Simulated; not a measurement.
## Te2W (model structure): convergence and level of theory in optics

Aim: to see which settings the spectrum of Te2W (model structure) depends on, and what each costs. The cell was made here by substitution or stacking, whether or not such a phase is known.

Main program and level: unnamed code; DFT, PBE, plane-wave PAW, default files, scalar-relativistic, independent-particle optical response without local fields.

This is a report of a sequence of runs, with most program output left out.

### Step 1. Starting point

The cell holds 3 atoms: 1 W and 2 Te. Its edges and angles: a = 3.620 Å, b = 6.270 Å, c = 31.079 Å, α = 90.0°, β = 90.0°, γ = 30.0°. All Mo replaced by W in a single layer of Te2Mo. Vacuum lies along c. The height across the vacuum is the one that the program set for its solve, not the one typed.

### Step 2. Relaxation

The structure was built or cut out here, so it is relaxed before any spectrum is computed.

This step: DFT, PBE, plane-wave PAW, default files, scalar-relativistic, relaxation.

The input, input.yaml:

```yaml
crystal:
  lattice:
    - [3.6200076, 0.0, 0.0]
    - [5.4300114, 3.13501854, 0.0]
    - [0.0, 0.0, 19.57947964]
  atoms:
    - { symbol: W, position: [0.0, 0.33333333, 0.50004662] }
    - { symbol: Te, position: [0.0, 0.0, 0.59293953] }
    - { symbol: Te, position: [0.0, 0.0, 0.40706047] }
  periodic: [true, true, false]
kpoints:
  mp_grid: { grid: [14, 14, 1] }
scf:
  occupations: { method: fermi_dirac, width: 0.05 }
hamiltonian:
  xc: pbe
  pseudopotentials: { kind: paw }
output:
  forces: true
  stress: true
relax:
  f_tol: 0.02
  max_steps: 50
  cell: {}
```

Run with:

```console
$ dft run input.yaml --threads 4 --pin off --max-ram 8192MiB --backend cpu --events-out ev --progress --plain --runs-dir out
```

Run time: 23 s. Hardware: 4 threads of Intel Xeon Platinum 8488C (Sapphire Rapids), shared host; peak memory 0.86 GiB; 86 s of CPU time.

With the open boundary the program solves in a cell lengthened to 31.1 Å along the normal; volumes below are of that cell.

The steps of the relaxation:

```tsv
step	energy less that of the first step (eV)	largest force component (eV/Å)	volume (Å³)
1	0.0000	0.4132	352.71
2	0.0477	1.1677	340.48
3	-0.0289	0.0779	345.90
4	-0.0333	0.0213	339.69
5	-0.0335	0.0048	340.81
6*	-0.0329	0.0049	340.81
```

Relaxation steps marked * repeat the geometry before them on a plane-wave basis chosen anew for their cell, so energy and pressure can jump there. Relaxation step 2 was tried and not accepted.

The run keeps the 6 symmetry operations that it works with, so distortions that break them were not tested.

```tsv
cell as run	before	after	change
a (Å)	3.620	3.558	-1.7 %
b (Å)	6.270	6.163	-1.7 %
```

Final coordinates:

```xyz
3
Lattice="3.5584 0.0000 0.0000 5.3376 3.0817 0.0000 0.0000 0.0000 31.0788" Properties=species:S:1:pos:R:3
W     1.7792    1.0272    9.7900
Te    0.0000    0.0000   11.6034
Te    0.0000    0.0000    7.9767
```

The relaxation ends with a largest force component of 0.0049 eV/Å.

### Step 3. Spectrum

The spectrum is a sum over vertical transitions between filled and empty bands at the fixed density, so many empty bands are needed.

This step: DFT, PBE, plane-wave PAW, default files, scalar-relativistic, independent-particle optical response without local fields.

The input, input.yaml:

```yaml
crystal:
  lattice:
    - [3.5584109922, 0.0, 0.0]
    - [5.3376164883, 3.0816743163, 0.0]
    - [0.0, 0.0, 18.63]
  atoms:
    - { symbol: W, position: [0.0, 0.3333333333, 0.4999999981] }
    - { symbol: Te, position: [0.0, 0.0, 0.5973360743] }
    - { symbol: Te, position: [0.0, 0.0, 0.4026639257] }
kpoints:
  mp_grid: { grid: [15, 15, 1] }
scf:
  occupations: { method: fixed }
hamiltonian:
  xc: pbe
  pseudopotentials: { kind: paw }
output:
  optics:
    e_range: [0, 10]
    de: 0.05
    sigma: 0.1
    nscf_kmesh: { grid: [27, 27, 1] }
    bands: { spectra_wanted_up_to: 10 }
```

The job ended after 34 s (4 threads; peak memory 1.7 GiB; 2.2 min of CPU time).

This step gave:

* static polarisability along x: 10.24 Å
* onset (0.5 % absorbance, or the direct gap if higher): 1.061 eV
* strongest absorbance peak: 3.698 eV
* peak absorbance: 24.04 %
* least direct gap on the mesh: 1.061 eV
* bands summed: 50
* spectra valid up to: 13.32 eV
* program's estimate of the k-sum error in Im epsilon: 0.77 %
* electrons in the f-sum: 23.91

The absorbance of the free sheet, E ∥ x or y has structure finer than the step of the table below, so its rows give means over 0.5 eV, whole bins alone (the curve runs from 0 to 10 eV). Peaks (eV: height): 2.00: 16.6, 3.70: 24.0, 5.35: 23.6, 8.55: 17.9.

The absorbance of the free sheet, E ∥ x or y by photon energy; means over each step:

photon energy (eV), absorbance of the free sheet, E ∥ x or y (%) and a bar:
```
      0.5        0.0 
      1.0        1.5 ##
      1.5        3.9 #####
      2.0       13.6 ##################
      2.5       11.0 ###############
      3.0       16.1 #####################
      3.5       22.5 ##############################
      4.0       20.7 ############################
      4.5       15.5 #####################
      5.0       16.1 #####################
      5.5       18.8 #########################
      6.0        8.2 ###########
      6.5        8.9 ############
      7.0        9.7 #############
      7.5        8.8 ############
      8.0       13.3 ##################
      8.5       16.3 ######################
      9.0       15.6 #####################
      9.5       12.8 #################
```

### Step 4. Line width, 0.2 eV

Only the lines' width or shape changes, not the transitions.

input.yaml: that of step 3 with these lines changed.

```diff
@@ -20,3 +20,3 @@
     de: 0.05
-    sigma: 0.1
+    sigma: 0.2
     nscf_kmesh: { grid: [27, 27, 1] }
```

It took 34 s on 4 threads; peak memory 1.7 GiB; 2.2 min of CPU time.

Numbers from this step:

| Item | Value |
| --- | --- |
| static polarisability along x | 10.27 Å |
| strongest absorbance peak | 3.681 eV |
| peak absorbance | 22.93 % |
| bands summed | 51 |
| program's estimate of the k-sum error in Im epsilon | 0.4 % |
| electrons in the f-sum | 24.12 |

The runs together. Table of absorbance of the free sheet by photon energy; read off at these points:

```tsv
photon energy (eV)	base run (%)	line width, 0.2 eV (%)
0.500	0	7.2e-5
0.750	0	0.0404
1.000	0.762	1.20
1.250	3.82	3.47
1.500	3.68	3.85
1.750	5.28	7.15
2.000	16.6	14.5
2.250	13.7	14.3
2.500	12.1	11.5
2.750	8.07	9.19
3.000	17.0	16.5
3.250	21.9	21.7
3.500	22.1	22.3
3.700	24.0	22.9
3.750	23.5	22.8
4.000	22.4	21.2
4.250	16.9	17.4
4.500	14.5	15.2
4.750	16.9	15.7
5.000	14.9	15.7
5.250	21.2	20.0
5.350	23.6	21.1
5.500	19.7	19.3
5.750	11.3	12.5
6.000	7.12	7.99
6.250	7.44	7.21
6.500	8.86	8.87
6.750	10.8	10.5
7.000	9.52	9.71
7.250	8.29	8.70
7.500	8.76	8.81
7.750	9.86	10.3
8.000	12.3	13.1
8.250	16.5	15.5
8.500	17.1	16.5
8.550	17.9	16.6
8.750	15.0	15.9
9.000	16.4	15.9
9.250	14.1	14.4
9.500	12.2	12.7
9.750	11.8	11.7
10.000	9.97	9.86
```

The static polarisability goes from 10.2 to 10.3 Å, the least direct gap stays at 1.06 eV, the onset stays at 1.06 eV and the strongest peak goes from 3.70 to 3.68 eV, at about the same cost.

### Step 5. Functional PBEsol

The cell stays as it is, so only the potential changes with the functional.

This step: DFT, PBEsol, plane-wave PAW, default files, scalar-relativistic, independent-particle optical response without local fields.

input.yaml: that of step 4 with these lines changed.

```diff
@@ -14,3 +14,3 @@
 hamiltonian:
-  xc: pbe
+  xc: pbesol
   pseudopotentials: { kind: paw }
@@ -20,3 +20,3 @@
     de: 0.05
-    sigma: 0.2
+    sigma: 0.1
     nscf_kmesh: { grid: [27, 27, 1] }
```

Elapsed: 35 s, on 4 threads; peak memory 1.7 GiB.

Numbers from this step:

| Item | Value |
| --- | --- |
| static polarisability along x | 10.34 Å |
| onset (0.5 % absorbance, or the direct gap if higher) | 1.055 eV |
| strongest absorbance peak | 3.689 eV |
| peak absorbance | 24.24 % |
| least direct gap on the mesh | 1.055 eV |
| bands summed | 50 |
| spectra valid up to | 13.41 eV |
| program's estimate of the k-sum error in Im epsilon | 0.76 % |
| electrons in the f-sum | 23.95 |

The runs together. The absorbance of the free sheet by photon energy; read off at these points:

```tsv
photon energy (eV)	base run (%)	functional PBEsol (%)
0.750	0	0
1.000	0.762	0.847
1.250	3.82	3.80
1.500	3.68	3.67
1.750	5.28	5.54
2.000	16.6	16.6
2.250	13.7	13.6
2.500	12.1	11.8
2.750	8.07	8.13
3.000	17.0	18.5
3.250	21.9	22.2
3.500	22.1	22.1
3.700	24.0	24.2
3.750	23.5	23.4
4.000	22.4	22.1
4.250	16.9	16.8
4.500	14.5	14.3
4.750	16.9	16.9
5.000	14.9	15.0
5.250	21.2	21.8
5.300	23.2	23.5
5.350	23.6	23.4
5.500	19.7	19.4
5.750	11.3	10.9
6.000	7.12	7.09
6.250	7.44	7.35
6.500	8.86	9.27
6.750	10.8	11.2
7.000	9.52	9.76
7.250	8.29	8.82
7.500	8.76	8.44
7.750	9.86	9.31
8.000	12.3	13.5
8.250	16.5	16.4
8.500	17.1	16.3
8.550	17.9	17.6
8.750	15.0	15.5
9.000	16.4	17.0
9.250	14.1	13.4
9.500	12.2	11.5
9.750	11.8	11.7
10.000	9.97	9.30
```

The static polarisability goes from 10.2 to 10.3 Å, the least direct gap stays at 1.06 eV, the onset stays at 1.06 eV and the strongest peak goes from 3.70 to 3.69 eV, at about the same cost.

### Step 6. A changed input

In this try the input is made faulty on purpose, to show what that does.

This step: DFT, PBE, plane-wave PAW, default files, scalar-relativistic, independent-particle optical response without local fields.

input.yaml: that of step 5 with these lines changed.

```diff
@@ -13,4 +13,5 @@
   occupations: { method: fixed }
+  max_iter: 60
 hamiltonian:
-  xc: pbesol
+  xc: pbe
   pseudopotentials: { kind: paw }
@@ -23 +24,2 @@
     bands: { spectra_wanted_up_to: 10 }
+    scheme: tetrahedron
```

Wall time 0.02 s (4 threads); peak memory 0.032 GiB.

The run ended with an error.

The program's message: “Error: YAML parse error: error: line 25 column 5: unknown variant `tetrahedron`, expected one of fermi_dirac, gaussian, methfessel_paxton”

The change that led to it: output.optics.scheme = "tetrahedron".

The cure is to go back to the base run's input.

### Step 7. Hybrid HSE06

With a share of exact exchange the empty bands move up; the electron-hole attraction is still left out at this level.

This step: DFT, HSE06, plane-wave PAW, default files, scalar-relativistic, independent-particle optical response without local fields.

The input, input.yaml:

```yaml
crystal:
  lattice:
    - [3.5584109922, 0.0, 0.0]
    - [5.3376164883, 3.0816743163, 0.0]
    - [0.0, 0.0, 18.63]
  atoms:
    - { symbol: W, position: [0.0, 0.3333333333, 0.4999999981] }
    - { symbol: Te, position: [0.0, 0.0, 0.5973360743] }
    - { symbol: Te, position: [0.0, 0.0, 0.4026639257] }
kpoints:
  mp_grid: { grid: [8, 8, 1] }
scf:
  occupations: { method: fixed }
  n_extra_bands: 16
hamiltonian:
  xc: hse06
  pseudopotentials: { kind: paw }
output:
  optics:
    e_range: [0, 10]
    de: 0.05
    sigma: 0.15
    nscf_kmesh: { grid: [12, 12, 1] }
    bands: scf
```

Elapsed: 18 min, on 4 threads; peak memory 3.8 GiB.

The run was cut off at the time limit after its SCF cycle had converged; no result of it is taken.

### Step 8. Open boundary along the normal

A sheet's results per area should not hang on the cell's height; this step tests that.

This step: DFT, PBE, plane-wave PAW, default files, scalar-relativistic, independent-particle optical response without local fields.

The input, input.yaml:

```yaml
crystal:
  lattice:
    - [3.5584109922, 0.0, 0.0]
    - [5.3376164883, 3.0816743163, 0.0]
    - [0.0, 0.0, 18.63]
  atoms:
    - { symbol: W, position: [0.0, 0.3333333333, 0.4999999981] }
    - { symbol: Te, position: [0.0, 0.0, 0.5973360743] }
    - { symbol: Te, position: [0.0, 0.0, 0.4026639257] }
  periodic: [true, true, false]
kpoints:
  mp_grid: { grid: [15, 15, 1] }
scf:
  occupations: { method: fixed }
hamiltonian:
  xc: pbe
  pseudopotentials: { kind: paw }
output:
  optics:
    e_range: [0, 10]
    de: 0.05
    sigma: 0.1
    nscf_kmesh: { grid: [27, 27, 1] }
    bands: { spectra_wanted_up_to: 10 }
```

Wall time 71 s (4 threads); peak memory 2.4 GiB; 4.6 min of CPU time.

This step gave:

| Property | Result |
| --- | --- |
| static polarisability along x | 10.24 Å |
| onset (0.5 % absorbance, or the direct gap if higher) | 1.061 eV |
| strongest absorbance peak | 3.698 eV |
| peak absorbance | 24.04 % |
| least direct gap on the mesh | 1.061 eV |
| bands summed | 57 |
| spectra valid up to | 13.69 eV |
| program's estimate of the k-sum error in Im epsilon | 0.74 % |
| electrons in the f-sum | 24.17 |

The runs together. The absorbance of the free sheet by photon energy; read off at these points:

```tsv
photon energy (eV)	base run (%)	open boundary along the normal (%)
0.750	0	0
1.000	0.762	0.763
1.250	3.82	3.82
1.500	3.68	3.68
1.750	5.28	5.28
2.000	16.6	16.6
2.250	13.7	13.7
2.500	12.1	12.1
2.750	8.07	8.07
3.000	17.0	17.0
3.250	21.9	21.9
3.500	22.1	22.1
3.700	24.0	24.0
3.750	23.5	23.5
4.000	22.4	22.4
4.250	16.9	16.9
4.500	14.5	14.5
4.750	16.9	16.9
5.000	14.9	14.9
5.250	21.2	21.2
5.350	23.6	23.6
5.500	19.7	19.7
5.750	11.3	11.2
6.000	7.12	7.30
6.250	7.44	7.43
6.500	8.86	8.95
6.750	10.8	10.7
7.000	9.52	8.94
7.250	8.29	8.53
7.500	8.76	8.87
7.750	9.86	10.1
8.000	12.3	15.4
8.250	16.5	12.9
8.500	17.1	16.0
8.550	17.9	15.4
8.750	15.0	15.0
9.000	16.4	16.3
9.250	14.1	15.9
9.500	12.2	13.7
9.750	11.8	11.0
10.000	9.97	8.72
```

The static polarisability stays at 10.2 Å, the least direct gap stays at 1.06 eV, the onset stays at 1.06 eV and the strongest peak stays at 3.70 eV, at 2.1 times the base run's time.

### Step 9. The ladder

Missteps, static runs and runs along another axis are left out of this table.

Times are for 4 threads of Intel Xeon Platinum 8488C (Sapphire Rapids), shared host. The runs compared:

```tsv
no.	run	static polarisability along x (Å)	onset (0.5 % absorbance, or the direct gap if higher) (eV)	strongest absorbance peak (eV)	time	memory (GiB)
1	spectrum	10.24	1.061	3.698	34 s	1.7
2	line width, 0.2 eV	10.27	1.061	3.681	34 s	1.7
3	functional PBEsol	10.34	1.055	3.689	35 s	1.7
4	open boundary along the normal	10.24	1.061	3.698	71 s	2.4
```

### Step 10. Results

```json
{"static polarisability along x": "10.2 Å", "onset (0.5 % absorbance, or the direct gap if higher)": "1.06 eV", "strongest absorbance peak": "3.70 eV", "peak absorbance": "24.0 %"}
```

The static polarisability, missteps apart, moves most in “functional PBEsol” (+1 %). It changes by under 1 % in “line width, 0.2 eV” and “open boundary along the normal”. Lines 0.1 eV wide carry a tail of absorption under the direct gap, past the threshold already at 0.98 eV. Excitons and phonon-assisted transitions are missing, and so are local fields; PBE gaps are as a rule too small, which pulls the onset down and the polarisability up. In the base run ε includes the program's bounded estimate of what the bands above those summed add. Spin-orbit coupling is left out although heavy atoms are present. In the base run the cell is 18.6 Å high, and the in-plane polarisability is (ε − 1) times that height over 4π; a run in another cell uses its own height. Besides steps told in other documents, this task had 1 step that the program refused or didn't finish and 1 step that ran out of time; those not told in a step above aren't shown.

[Logs are printed without paths, hosts, clocks, repeated set-up lines and the standing remarks that a program may print on its own settings, such as how far it seeks lower states.]

[Hosts, paths, dates, database ids (printed as entryN), source tags and the programs' standing remarks are cut or masked in the printed files.]
